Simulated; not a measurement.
# The substitutional impurity Cs_Zn in ZnS (F-43m) at charge +1, part 2 of 2

Aim: the structure, spin and electronic states of Cs_Zn in ZnS (F-43m) with charge +1. The model is a cell of 54 host atoms with 1 Zn taken out and 1 Cs put in.

Plane-wave PAW DFT, r2SCAN; relaxation and single points of a defect supercell at fixed charge in a uniform background.

So far. Step 2 (Relaxation, r2SCAN): Among the atoms that came to bonding distance: S28–S16 2.17 Å (from 3.81).

## 3. Single point on the relaxed structure

Level of this step: plane-wave PAW DFT, r2SCAN; single point of a charged defect supercell on the structure relaxed with r2SCAN; PAW set soft_1.

The relaxed structure is kept and the sampling changed to a 2×2×2 shifted mesh. This run also reports how far each state near the gap is spread.

The sampling is now a 2×2×2 shifted mesh.

Contents of qp1.point/input.yaml:

```yaml
crystal:
  checkpoint: "../qp1.relax.run"
  host: checkpoint
total_charge: 1
basis:
  ecutwfc: 500
  xc_grid: 2
hamiltonian:
  xc: r2scan
  pseudopotentials: { kind: paw, paw: { folder: soft_1 } }
kpoints:
  mp_grid: { grid: [2, 2, 2], shift: [0.5, 0.5, 0.5] }
scf:
  occupations: { method: fermi_dirac, width: 0.01 }
  max_iter: 80
output:
  forces: true
  eigenvalues: true
  charged_corrections:
    epsilon: 6.09
    static_epsilon: 9.21
    defect_position: [0.666667, 0.333333, 0.666667]
  eigenstates: { localisation: true }
  populations: true
  band_densities: [{ bands: [v1, v1] }, { bands: [c1, c1] }]
  write_density: true
  write_potential: true
  volumetric_format: npy
checkpoint:
  read: "../qp1.relax.run"
  write: "../qp1.point.run"
  compress: false
  write_wavefunctions: false
  write_every: 100000
```

Run with:

```bash
> dft run input.yaml --threads 4 --pin off --max-ram 15073MiB --backend cpu --events-out ev --progress --plain --runs-dir out
```

Numbers of over 12 decimals in the logs are rounded to 6 here.

The log of the run:

```text
[...]
crystal.checkpoint: the structure is that of <dir>, a `relax` run, at its step 17: its result, under r2scan at a charge of 1 e; 54 atoms read, 0 with a starting moment; crystal.structure_sha256 for this input is
[...]
Crystal: 54 atoms, lattice volume = 1057.178 Å³
Basis set: ecut = 500 eV, 26813 PW (Γ), exchange–correlation on 180×180×180 points (8 copies of the dense FFT grid, shifted against one another)
Bands: 295, of which v1, the nominal top of the filled ones, is band 241 counted from 1 (240 counted from 0)
Symmetry: 1 space group operations
[...]
k-points: 4 of 8 (time reversal used)
[...]
Stability of the state it starts from, as read at its close in the unpolarized treatment: not read negative (Ritz values of 1 − χ₀K, real part plus size of imaginary part, from 1.0 to 1.1, by its mixing steps under no symmetry)
[...]
SCF iter   9: F=-116666.552648 eV  HF=-116666.552648 eV  |F-HF|=3.38e-9  |Δ(HF+E_count)|=   3.29e-8  Δρ=1.35e-6  dr2=2.42e-8  dr2_τ=6.89e-10  ethr=2.07e-11  ⟨swp⟩=11.0  Hψ=8523  notcnv=0
SCF 1 converged in 9 iterations: F = -116666.552648 eV  dr2 = 2.42e-8
[...]
SCF converged after 9 iterations
Free energy (F): -116666.552648 eV
[...]
Internal energy: -116666.552648 eV  (E = F + TS)
E sigma→0 (E₀):  -116666.552648 eV
Fermi energy:    6.995219 eV
[...]
--- Forces (eV/Å), atoms counted from 1 ---
  atom   1  Zn     0.02532511     0.01802353     0.02167399
  atom   2  S     -0.02679943     0.04452563    -0.03519169
  [... 2 atoms left out ...]
  atom   5  Zn     0.04515151    -0.02072070     0.05245546
  [... 16 atoms left out ...]
  atom  22  S      0.01206229     0.00235349    -0.01821580
  [... 1 atom left out ...]
  atom  24  S     -0.02642740    -0.00253824    -0.01909931
  atom  25  Zn     0.01378469     0.00832973     0.03532952
  [... 2 atoms left out ...]
  atom  28  S      0.23385328    -0.26034590     0.02112838
  atom  29  Zn     0.02833468     0.02513825     0.03058863
  [... 7 atoms left out ...]
  atom  37  Zn     0.00756979     0.01755093     0.03278539
  [... 2 atoms left out ...]
  atom  40  S     -0.03154221    -0.01622395     0.05473880
  atom  41  Zn     0.02415433     0.04193073     0.03621883
  [... 5 atoms left out ...]
  atom  47  Cs     0.04628358    -0.07151103    -0.15509838
  [... 7 atoms left out ...]
  max |Σ_I F_I| component: 8.04e-4 eV/Å
--- Charged-cell corrections in eV (Makov–Payne, q = +1.000 e, ε = 6.090 of the electrons, 9.210 with the ions) ---
[...]
E_corr1          = +0.335193  (monopole, q²α_M/2εL)
  F Makov-Payne    = n/a  (the rows are of the electrons' constant alone; dft place-levels tells what screens the charge)
[...]
--- Band table (eV) ---
[...]
[... further k-points left out ...]
--- Löwdin populations: 54 sites ---
  site symbol       q [e]
     0     Zn     10.6695
     1      S      7.1102
  [... 2 atoms left out ...]
     4     Zn     10.6916
  [... 16 atoms left out ...]
    21      S      7.1425
  [... 1 atom left out ...]
    23      S      7.1431
    24     Zn     10.6662
  [... 2 atoms left out ...]
    27      S      6.6166
    28     Zn     10.6668
  [... 7 atoms left out ...]
    36     Zn     10.6663
  [... 2 atoms left out ...]
    39      S      7.1233
    40     Zn     10.6662
  [... 5 atoms left out ...]
    46     Cs      8.2657
  [... 7 atoms left out ...]
  spilling = 0.010599 (of n_electrons = 482.000000)
--- Band densities, each state counted as filled ---
  window                                       electrons  max residual (eV)  cut levels
  bands: [v1, v1]                               2.000000             2.1e-9           0
  bands: [c1, c1]                               2.000000             3.5e-4           0
```

Wall time 4.2 min (4 threads of Arm Neoverse V1, shared host); peak memory 7.1 GiB; 16 min of CPU time.

Under r2SCAN at a 2×2×2 shifted mesh the largest force component on this structure is 0.29 eV/Å, so it isn't at rest in these settings.

From eigenstates.tsv, first k-point; energies on the run's zero. The participation number counts the atoms that a state is spread over, of 54; bands count from 0.

```csv
spin,band,energy (eV),occupation,participation,largest share on,share
both,235,5.260,2.00,25.8,S40,0.13
both,236,5.340,2.00,34.1,S22,0.07
both,237,5.489,2.00,25.7,S24,0.09
both,238,5.660,2.00,8.1,S22,0.32
both,239,5.697,2.00,33.2,S22,0.08
both,240,5.868,2.00,13.0,S24,0.23
both,241,8.447,0.00,4.8,S16,0.32
both,242,8.918,0.00,50.2,Zn53,0.03
both,243,9.550,0.00,33.8,Zn51,0.07
both,244,9.647,0.00,38.5,Zn35,0.06
both,245,9.734,0.00,39.3,Zn9,0.05
```

Under r2SCAN at the first k-point of a 2×2×2 shifted mesh, the highest filled state is spread over 13 of 54 atoms, and the lowest empty one, 2.58 eV above it, is spread over 5 of 54 atoms.

Valence electrons by atom (Löwdin), nearest atoms first, with the excess over far atoms of the same element, which can also hold differences between inequivalent host sites (the log counts sites from 0):

```csv
atom,distance from the centre (Å),electrons,excess
Cs47,1.07,8.266,-
S22,2.33,7.142,0.069
S24,2.35,7.143,0.070
S40,3.29,7.123,0.050
S28,3.55,6.617,-0.456
Zn41,3.71,10.666,-0.004
Zn37,3.72,10.666,-0.004
Zn29,3.73,10.667,-0.004
```

Smooth density of the highest filled band in the bc plane at fractional x = 0.667, through the centre, with atoms of Zn and Cs within 0.45 Å of it.

Ten steps, logarithmic in the rise over the least value, from '0' (0.00 × 1e-2 Å⁻³) to '9' (7.97 × 1e-2 Å⁻³), each cell a mean:
```
87324565448840000000132000111026
45301344333541000000001000111110
11113677752121000011100000112211
00013689986310000011100000012221
00002478987520000001100000001221
10001245676420000000000000000010
53102333344311110000121000000135
97313565421334442100045200122138
76313688763344443210013300024435
12123479986334322110000112113553
20135557887522442100000012332454
21024665566421233210000001234333
10012456533210011110000000123322
00000234432100000000000000001110
20001111257530000000000011100013
64102332279841000000022112221015
65201355447740000000145312333213
12100245542332000000012201233310
00002344443221000111100000012321
20002456542100000112110000124554
31000245553200000011100000023554
20001112333210000000000000001232
20123332256321000000110000000025
85134554379841000001342000000037
```
Columns run along b (11.4 Å), rows up along c (11.4 Å). Atoms in or near the plane, at fractional coordinates: Zn at (0.01, 0.99), Zn at (0.01, 0.33), Zn at (0.01, 0.67), Zn at (0.33, 0.00), Zn at (0.33, 0.34), Cs at (0.42, 0.60), Zn at (0.66, 0.01), Zn at (0.69, 0.31), Zn at (0.69, 0.68).

Smooth density of the lowest empty band in the bc plane at fractional x = 0.667, through the centre, with atoms of Zn and Cs within 0.45 Å of it.

Values in units of 1e-2 Å⁻³, 13 rows by 16 columns, each cell a mean:
```
0.1 0.0 0.0 0.0 0.0 0.0 0.0 0.0 0.0 0.0 0.0 0.0 0.0 0.0 0.0 0.0
0.0 0.0 0.0 0.0 0.0 0.0 0.0 0.0 0.1 0.1 0.0 0.0 0.0 0.0 0.0 0.0
0.0 0.0 0.0 0.0 0.0 0.0 0.0 0.0 0.0 0.0 0.0 0.0 0.0 0.0 0.0 0.0
0.0 0.0 0.0 0.0 0.1 0.1 0.3 0.2 0.2 0.5 0.4 0.2 0.0 0.0 0.0 0.0
0.1 0.0 0.0 0.0 0.1 0.2 0.7 1.6 0.3 1.6 1.5 1.0 0.0 0.0 0.0 0.0
0.0 0.0 0.0 0.0 0.0 0.0 0.6 1.7 0.4 2.5 2.9 1.2 0.3 0.0 0.0 0.0
0.0 0.0 0.0 0.0 0.0 0.0 0.0 0.2 0.3 2.3 3.1 1.1 0.2 0.0 0.0 0.0
0.0 0.0 0.0 0.0 0.0 0.0 0.0 0.0 0.2 1.3 2.1 1.1 0.2 0.0 0.0 0.0
0.0 0.0 0.0 0.0 0.0 0.0 0.0 0.0 0.0 0.3 0.8 1.0 0.3 0.0 0.0 0.0
0.0 0.0 0.0 0.0 0.0 0.0 0.0 0.0 0.1 0.1 0.1 0.4 0.1 0.0 0.0 0.0
0.0 0.0 0.0 0.0 0.0 0.0 0.0 0.0 0.0 0.0 0.0 0.0 0.0 0.0 0.0 0.0
0.0 0.0 0.0 0.0 0.0 0.0 0.0 0.0 0.0 0.0 0.0 0.0 0.0 0.0 0.0 0.0
0.0 0.0 0.0 0.0 0.0 0.0 0.0 0.0 0.1 0.1 0.1 0.0 0.0 0.0 0.0 0.0
```
Columns run along b (11.4 Å), rows up along c (11.4 Å). Atoms in or near the plane, at fractional coordinates: Zn at (0.01, 0.99), Zn at (0.01, 0.33), Zn at (0.01, 0.67), Zn at (0.33, 0.00), Zn at (0.33, 0.34), Cs at (0.42, 0.60), Zn at (0.66, 0.01), Zn at (0.69, 0.31), Zn at (0.69, 0.68).

Electrostatic potential energy in the bc plane at fractional x = 0.667, through the centre, with atoms of Zn and Cs within 0.45 Å of it. With pseudopotentials it is smooth inside the atoms' cores, unlike the true potential.

Values in eV, 13 rows by 16 columns, each cell a mean:
```
-45 -15   5   2  -7 -38 -19   6   4   1 -27 -30   3   3   2 -16
  4   5   7  -4   1   6   6   8   0  -1   7   6   8   3  -6   4
  8  10  11   9   8   9   9  10   9   5   5   8  10  10   6   4
-25   5  10  11   9   1  -3   4   8   0 -33 -23   5  10   2 -32
-49 -14   7   8   9  -5 -17 -15   1   5 -25 -48 -12   6   4 -22
  0   2   4  -7   3   6  -9 -16  -7   6   7  -1   2   3 -12  -1
  9  10  10   5   3   9   8   3   4   7   9  10  10   9   1   1
 -3   9  10   5 -17 -12   7  10   9   5   0   6  10  10   5 -11
-51  -9   8   6 -28 -54 -16   8   8   0 -40 -34   2   9   5 -35
-23 -10   4  -5   0 -12  -7   6   0   2 -15 -41 -11   2  -4  -2
  8   9   8  -2  -2   8   9   9   5   1   7   5   6   6  -8  -2
  7  10  10   7  -1   5  10  10   8   1   0   8  10  10   6   1
-32   3  10   5 -34 -42  -3  10   8 -18 -49 -18   8  10   2 -36
```
Columns run along b (11.4 Å; values clipped at the 3rd and 97th percentile), rows up along c (11.4 Å). Atoms in or near the plane, at fractional coordinates: Zn at (0.01, 0.99), Zn at (0.01, 0.33), Zn at (0.01, 0.67), Zn at (0.33, 0.00), Zn at (0.33, 0.34), Cs at (0.42, 0.60), Zn at (0.66, 0.01), Zn at (0.69, 0.31), Zn at (0.69, 0.68).

From the caveats of place-levels on the r2SCAN run of this state at a 2×2×2 shifted mesh, each cut to its opening words:

- charge +1: it parts from the run at its places by a charge that spreads by about 2 Å along one vector (1.6 Å or more is wide), by the spins about the atoms, where the [...]
- charge +1: its alignment with the host at atomic sites is doubtful: the mean over the far sites moves by -0.0805 eV from their farther parts to their nearer, more than [...]
- charge +1: the host's ions (past the first shell or, of a walk that freed a part, those that it held) aren't shown at rest: they stand up to 0.600 Å off their sites, 1.44 [...]

## 4. Outcome

```json
{"charge": "+1", "total moment": "none, the run has no spin polarisation", "energy gained in the first finished relaxation of this state as set up": "8.77 eV, from the randomly displaced start", "largest displacement from the ideal sites": "1.28 Å", "neighbours of Cs47": "S 3.01, S 3.08, S 3.08, S 3.11, Zn 3.35, S 3.35, S 3.36, Zn 3.37 Å", "move of Cs47 off its site": "1.07 Å", "highest filled state at the first k-point": "spread over 13 of 54 atoms", "lowest empty state at the first k-point": "2.58 eV above it, spread over 5 of 54 atoms"}
```

**Reading.** At charge +1 the cell relaxes by 8.77 eV from its start (a figure that depends in part on that start) in its first finished relaxation; after the last one (r2SCAN) atoms stand up to 1.28 Å from the ideal sites; at the first k-point the highest filled state is spread over 13 of 54 atoms and the lowest empty one lies 2.58 eV above it. place-levels (r2SCAN) holds charge +1 at 0 μB (lowest) and 2 μB (0.85 eV over the lowest), and puts (+1/0) at 1.05 eV (no change of the lowest state) above the valence top, with a gap of 2.70 eV. The energy fell by 8.769 eV from the randomly displaced start; against the sites as typed, S28 ends farthest off, by 1.28 Å, once the mean shift is taken out. Cs47 ends 1.07 Å from where it was put, so the defect's name tells the start alone. Atoms in the farther half of the cell moved by 0.10 Å (median): the host may distort by itself, the coarse k-points may move its atoms, or the cell is too small for the defect's strain, so these moves and energies may not be those of an isolated defect. Against a neutral run at the same places, place-levels reads the difference in charge as wide (1.95 Å where it is widest against the cell, wide from 1.62 Å); the carrier so read can be that of either run. Keep in mind: r2SCAN makes the gap too small and tends to spread out bound carriers; spin–orbit coupling, which can matter with heavy atoms, is left out; force components of up to 0.29 eV/Å remain in a run at the final settings.

[Logs are printed without paths, hosts, clocks, repeated set-up lines and the standing remarks that a program may print on its own settings, such as how far it seeks lower states.]

[Hosts, paths, dates, database ids (printed as entryN), source tags and the programs' standing remarks are cut or masked in the printed files.]

[A defect's name tells the site on which it was built; relaxed atoms can leave that site.]

[For some hosts the program warned that the k-mesh of the response run may be too coarse for force constants and the static dielectric constant; such warnings are not shown here.]
